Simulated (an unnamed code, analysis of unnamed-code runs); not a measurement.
# Charge state 0 of Si_i (4-fold void) in SiC (F-43m), part 2 of 2

How does the lattice of SiC (F-43m) respond to Si_i (4-fold void) at charge 0, and which states lie at the filling edge? The model is a cell of 54 host atoms with 1 Si put in.

unnamed code; plane-wave PAW DFT, PBE; relaxation and single points of a defect supercell.

So far. Step 2 (Relaxing the atoms, PBE): Among the atoms that came to bonding distance: Si15–Si33 2.37 Å (from 3.10); Si33–Si27 2.24 Å (from 3.10); Si31–Si33 2.37 Å (from 3.10).

## 3. Single point on the relaxed structure

Level of this step: plane-wave PAW DFT, PBE; single point of a neutral defect supercell on the structure relaxed with PBE; PAW set soft_1 (unnamed code).

The relaxed structure is kept and the sampling changed to a 2×2×2 shifted mesh. This run also reports how far each state near the gap is spread.

The sampling is now a 2×2×2 shifted mesh.

Contents of q0.point/input.yaml:

```yaml
crystal:
  checkpoint: "../q0.relax_smeared.run"
  host: checkpoint
basis:
  ecutwfc: 420
  xc_grid: 2
hamiltonian:
  xc: pbe
  pseudopotentials: { kind: paw, paw: { folder: soft_1 } }
kpoints:
  mp_grid: { grid: [2, 2, 2], shift: [0.5, 0.5, 0.5] }
scf:
  occupations: { method: fermi_dirac, width: 0.01 }
  max_iter: 60
output:
  forces: true
  eigenvalues: true
  charged_corrections:
    epsilon: 7.06
    static_epsilon: 10.43
    defect_position: [0.25, 0.916667, 0.25]
  eigenstates: { localisation: true }
  populations: true
  band_densities: [{ bands: [v1, v1] }, { bands: [c1, c1] }]
  write_density: true
  write_potential: true
  volumetric_format: npy
  elf: true
checkpoint:
  read: "../q0.relax_smeared.run"
  write: "../q0.point.run"
  compress: false
  write_wavefunctions: false
  write_every: 100000
```

Started as:

```
dft run input.yaml --threads 4 --pin off --max-ram 7536MiB --backend cpu --events-out ev --progress --plain --runs-dir out
```

Numbers of over 12 decimals in the logs are rounded to 6 here.

Output:

```text
[...]
Warning: the atoms were moved onto the symmetric positions of the space group found under crystal.symmetry.tolerance 1.0e-5 (fractional; [...]
Warning: at least one further symmetry operation maps every atom of the structure, as the run holds it, onto an atom to within 2.67e-5 (fractional), and is not used: no operation is sought that the atoms, as the run holds them, miss by more than 2.00e-5, [...]
Warning: crystal.symmetry: narrowed to the stabiliser of the k-point mesh — unitary ops 2 → 1; [...]
Warning: checkpoint.read: the run can stay near the saved state's solution: 39 site(s) moved relative to the saved geometry (max |Δs| = 5.059e-6 fractional); [...]
crystal.checkpoint: the structure is that of <dir>, a `relax` run, at its step 15: its result, under pbe at a charge of 0 e; 55 atoms read, 0 with a starting moment; crystal.structure_sha256 for this input is
[...]
Crystal: 55 atoms, lattice volume = 566.950 Å³
Basis set: ecut = 420 eV, 11017 PW (Γ), exchange–correlation on 128×128×128 points (8 copies of the dense FFT grid, shifted against one another)
Bands: 165, of which v1, the nominal top of the filled ones, is band 110 counted from 1 (109 counted from 0)
Symmetry: 1 space group operations
k-points: 4 of 8 (time reversal used)
[...]
iter 1 solved again at ethr=3.79e-4 eV; its pass at ethr=3.10e-3 eV (dr2=8.35e-1 eV) is discarded
[...]
SCF iter   7: F=-24580.133279 eV  HF=-24580.133279 eV  |F-HF|=3.07e-9  |Δ(HF+E_count)|=   2.77e-7  Δρ=3.22e-6  dr2=6.87e-8  ethr=4.55e-11  ⟨swp⟩=14.5  Hψ=5110  notcnv=0
SCF 1 converged in 7 iterations: F = -24580.133279 eV  dr2 = 6.87e-8
[...]
SCF converged after 7 iterations
Free energy (F): -24580.133279 eV
[...]
Internal energy: -24580.133279 eV  (E = F + TS)
E sigma→0 (E₀):  -24580.133279 eV
Fermi energy:    11.472482 eV
[...]
--- Forces (eV/Å), atoms counted from 1 ---
  atom   1  Si    -0.00866802     0.20540144    -0.00866767
  atom   2  C     -0.02131006    -0.18903290    -0.02136024
  atom   3  Si     0.22087808    -0.36369177    -0.20834714
  atom   4  C      0.11746874     0.02305376    -0.01777499
  [... 11 atoms left out ...]
  atom  16  C      0.21734189     0.01980462    -0.20898367
  [... 2 atoms left out ...]
  atom  19  Si    -0.20802305    -0.36323707     0.22147321
  atom  20  C     -0.01756922     0.02299142     0.11769617
  atom  21  Si     0.46875570     0.01943601     0.46874054
  [... 10 atoms left out ...]
  atom  32  C     -0.20910201     0.01980520     0.21722086
  [... 1 atom left out ...]
  atom  34  C     -0.16470649     0.38603269    -0.16486377
  [... 20 atoms left out ...]
  atom  55  Si    -0.16772628     0.25241874    -0.16839407
  max |Σ_I F_I| component: 3.71e-5 eV/Å
--- Band table (eV) ---
[...]
[... further k-points left out ...]
--- Löwdin populations: 55 sites ---
  site symbol       q [e]
     0     Si      2.9991
     1      C      4.9266
     2     Si      3.0186
     3      C      4.9131
  [... 11 atoms left out ...]
    15      C      4.8554
  [... 2 atoms left out ...]
    18     Si      3.0186
    19      C      4.9131
    20     Si      3.0011
  [... 10 atoms left out ...]
    31      C      4.8554
  [... 1 atom left out ...]
    33      C      4.9322
  [... 20 atoms left out ...]
    54     Si      3.2998
  spilling = 0.011141 (of n_electrons = 220.000000)
--- Band densities, each state counted as filled ---
  window                                       electrons  max residual (eV)  cut levels
  bands: [v1, v1]                               2.000000             3.5e-9           0
  bands: [c1, c1]                               2.000000             4.9e-4           0
```

It took 52 s on 4 threads of Arm Neoverse N1, shared host; peak memory 1.9 GiB.

The column dr2 measures how far the density is from self-consistency, as an energy; F and HF (Harris–Foulkes) agree once it is small.

Under PBE at a 2×2×2 shifted mesh the largest force component on this structure is 0.47 eV/Å, so it isn't at rest in these settings.

States next to the filling edge at the first k-point, on the run's own zero (eigenstates.tsv). The participation number counts the atoms that a state is spread over, of 55; bands count from 0.

```tsv
spin	band	energy (eV)	occupation	participation	largest share on	share
both	104	8.907	2.00	39.8	C36	0.04
both	105	8.992	2.00	27.1	C22	0.10
both	106	9.400	2.00	38.3	C8	0.04
both	107	9.429	2.00	38.8	C22	0.05
both	108	10.274	2.00	19.4	Si55	0.16
both	109	10.666	2.00	17.1	Si33	0.17
both	110	12.069	0.00	49.0	Si27	0.04
both	111	12.090	0.00	49.8	Si13	0.03
both	112	12.249	0.00	45.2	Si55	0.04
both	113	12.567	0.00	47.8	Si33	0.04
both	114	12.589	0.00	46.3	Si33	0.06
```

Under PBE at the first k-point of a 2×2×2 shifted mesh, the highest filled state is spread over 17 of 55 atoms, and the lowest empty one, 1.40 eV above it, is spread over 49 of 55 atoms.

Löwdin populations of the atoms near the centre, and their excess over far atoms of the same element, which can also hold differences between inequivalent host sites (the log counts sites from 0):

```tsv
atom	distance from the centre (Å)	electrons	excess
Si55	0.79	3.300	0.300
Si19	1.87	3.019	0.018
Si3	1.87	3.019	0.018
Si21	2.05	3.001	0.001
C32	2.15	4.855	-0.070
C16	2.15	4.855	-0.070
C2	2.25	4.927	0.001
C20	2.27	4.913	-0.012
```

Smooth density of the highest filled band in the bc plane at fractional x = 0.250, through the centre, with atoms of Si within 0.45 Å of it.

Values in Å⁻³, 13 rows by 16 columns, each cell a mean:
```
0.00 0.00 0.00 0.00 0.00 0.00 0.00 0.00 0.00 0.00 0.00 0.00 0.00 0.00 0.00 0.00
0.00 0.00 0.00 0.00 0.00 0.00 0.00 0.00 0.00 0.00 0.00 0.00 0.00 0.00 0.00 0.00
0.00 0.00 0.00 0.00 0.00 0.00 0.00 0.00 0.00 0.00 0.00 0.00 0.00 0.00 0.00 0.00
0.00 0.00 0.00 0.00 0.00 0.00 0.00 0.00 0.00 0.00 0.00 0.00 0.00 0.00 0.00 0.00
0.00 0.00 0.00 0.00 0.00 0.00 0.00 0.00 0.00 0.00 0.00 0.00 0.00 0.00 0.00 0.00
0.00 0.00 0.00 0.00 0.00 0.00 0.00 0.00 0.00 0.00 0.00 0.00 0.00 0.00 0.00 0.00
0.00 0.00 0.00 0.00 0.00 0.00 0.00 0.00 0.00 0.00 0.00 0.00 0.00 0.00 0.00 0.00
0.00 0.00 0.00 0.00 0.00 0.01 0.00 0.00 0.01 0.00 0.01 0.01 0.00 0.01 0.01 0.00
0.00 0.00 0.00 0.00 0.00 0.01 0.00 0.02 0.07 0.05 0.02 0.02 0.01 0.03 0.06 0.03
0.02 0.00 0.00 0.00 0.00 0.00 0.00 0.01 0.07 0.15 0.08 0.02 0.01 0.04 0.13 0.09
0.02 0.00 0.00 0.00 0.00 0.00 0.00 0.00 0.01 0.06 0.09 0.03 0.00 0.01 0.06 0.07
0.01 0.00 0.00 0.00 0.00 0.00 0.00 0.00 0.00 0.00 0.01 0.01 0.00 0.00 0.00 0.01
0.00 0.00 0.00 0.00 0.00 0.00 0.00 0.00 0.00 0.00 0.00 0.00 0.00 0.00 0.00 0.00
```
Columns run along b (9.3 Å), rows up along c (9.3 Å). Atoms in or near the plane, at fractional coordinates: Si at (0.59, 0.30), Si at (0.82, 0.30).

Smooth density of the lowest empty band in the bc plane at fractional x = 0.250, through the centre, with atoms of Si within 0.45 Å of it.

Ten steps, logarithmic in the rise over the least value, from '_' (0.02 × 1e-2 Å⁻³) to '@' (3.05 × 1e-2 Å⁻³), each cell a mean:
```
**==++**##########**++**############++==************
**++==++############++++**##########**==++**********
**++====++**######**++==++**########**====++********
**++------++**####**==::::==**######**==----++******
++==--....--++******==::__..==++****++--....--==++**
==--::....::::==++++==..____::--++++==--::..::--====
--::--==========------::::::::----------==========--
==--++++********++==============++====++******++++++
++++++********************++++++++**++++************
**++++****######**************++******++++**********
**++==++****####****++++++++++++++++++++====++******
**++==--==****##**++========++++++++++++==--==++****
**++--::::==++****++==----================----==++**
**++==------==++++++==--====----==++++==========++**
++++++++****++==------==++**++--++####**==++****++++
++++**##########**==--++**####**++%%@@%%**++##%%##**
**++**%%%%%%%%%%%%##++++**%%@@%%**##@@@@%%**%%@@@@##
**==++##%%%%%%%%%%##**++++##%%@@%%##%%%%%%**%%@@@@%%
**==--++####%%%%####**++--++##%%@@%%##****++##@@@@%%
**==::--++**######**++==--::==**%%##**++==--==##%%%%
**==....::==++**##**==------::==++**++--::....--****
==--::::....--++**++==::--------======--::::..::--==
----================--====++++++++==--==++==========
++==++************====************++--++****++++++**
```
Columns run along b (9.3 Å), rows up along c (9.3 Å). Atoms in or near the plane, at fractional coordinates: Si at (0.59, 0.30), Si at (0.82, 0.30).

Electrostatic potential energy in the bc plane at fractional x = 0.250, through the centre, with atoms of Si within 0.45 Å of it. With pseudopotentials it is smooth inside the atoms' cores, unlike the true potential.

Values in eV, 13 rows by 16 columns, each cell a mean:
```
  1  -4   5  11  10   3  -5   3  10  11   5  -4   1   9  12  10
 11  11  11  11  11  11  10  11  11  11  11  11  11  12  11  11
  5  11  12  11   6   4   9  12  12   8   3   7  11  12  10   4
-18  -3  10  11   1 -17  -9   8  12   8 -10 -16   2  11  10  -4
 -6  -6   7  11   9  -4 -10   3  11  11   3 -10  -3   9  11   7
 10   9  10  11  12  11   9   9  11  12  12   9   9  10  12  11
  8  11  12  11   8   9  11  11  11  11  12  11  10  11  11   8
-11  -1  10   9  -2 -11   2   7  -1  -5   5   6  -5  -2   7   1
-12 -15   3  10   3 -15 -12   4  -8 -22 -17  -1 -18 -21 -11   4
  8   4   7  10  10   7   4   8   7 -10 -19  -4  -1 -16 -16   6
 11  12  12  12  10  11  12  12  12   9   5   7   9   8   5   8
 -5   6  12  11   5  -1   6  11  12   5  -6   0   9  12   9  -1
-21 -14   7  11   4 -15 -15   5  11   6 -14 -20  -1  11  11  -1
```
Columns run along b (9.3 Å; values clipped at the 3rd and 97th percentile), rows up along c (9.3 Å). Atoms in or near the plane, at fractional coordinates: Si at (0.59, 0.30), Si at (0.82, 0.30).

## 4. Outcome

```yaml
charge: 0
total_moment: none, the run has no spin polarisation
energy_gained_in_the_first_finished_relaxation_of_this_state_as_set_up: 10.37 eV, from the start as set up
largest_displacement_from_the_places_given_at_the_start: 1.12 Å
neighbours_of_si55: C 1.77, C 1.97, C 1.97, Si 2.12, Si 2.24, Si 2.37, Si 2.37 Å
highest_filled_state_at_the_first_k_point: spread over 17 of 55 atoms
lowest_empty_state_at_the_first_k_point: 1.40 eV above it, spread over 49 of 55 atoms
```

At charge 0 the cell relaxes by 10.37 eV from its start (a figure that depends in part on that start) in its first finished relaxation; after the last one (PBE) atoms stand up to 1.12 Å from the places given at the start; at the first k-point the highest filled state is spread over 17 of 55 atoms and the lowest empty one lies 1.40 eV above it. place-levels (PBE) holds charge 0 at 0 μB, and puts (+1/0) at 1.12 eV above the valence top, with a gap of 1.37 eV. The energy fell by 10.372 eV from the randomly displaced start; against the sites as typed, Si33 ends farthest off, by 1.12 Å, once the mean shift is taken out. Si55 ends 0.79 Å from where it was put, so the defect's name tells the start alone. Keep in mind: PBE makes the gap too small and tends to spread out bound carriers; force components of up to 0.47 eV/Å remain in a run at the final settings.

[Logs are printed without paths, hosts, clocks, repeated set-up lines and the standing remarks that a program may print on its own settings, such as how far it seeks lower states.]

[Hosts, paths, dates, database ids (printed as entryN), source tags and the programs' standing remarks are cut or masked in the printed files.]

[A defect's name tells the site on which it was built; relaxed atoms can leave that site.]

[For some hosts the program warned that the k-mesh of the response run may be too coarse for force constants and the static dielectric constant; such warnings are not shown here.]
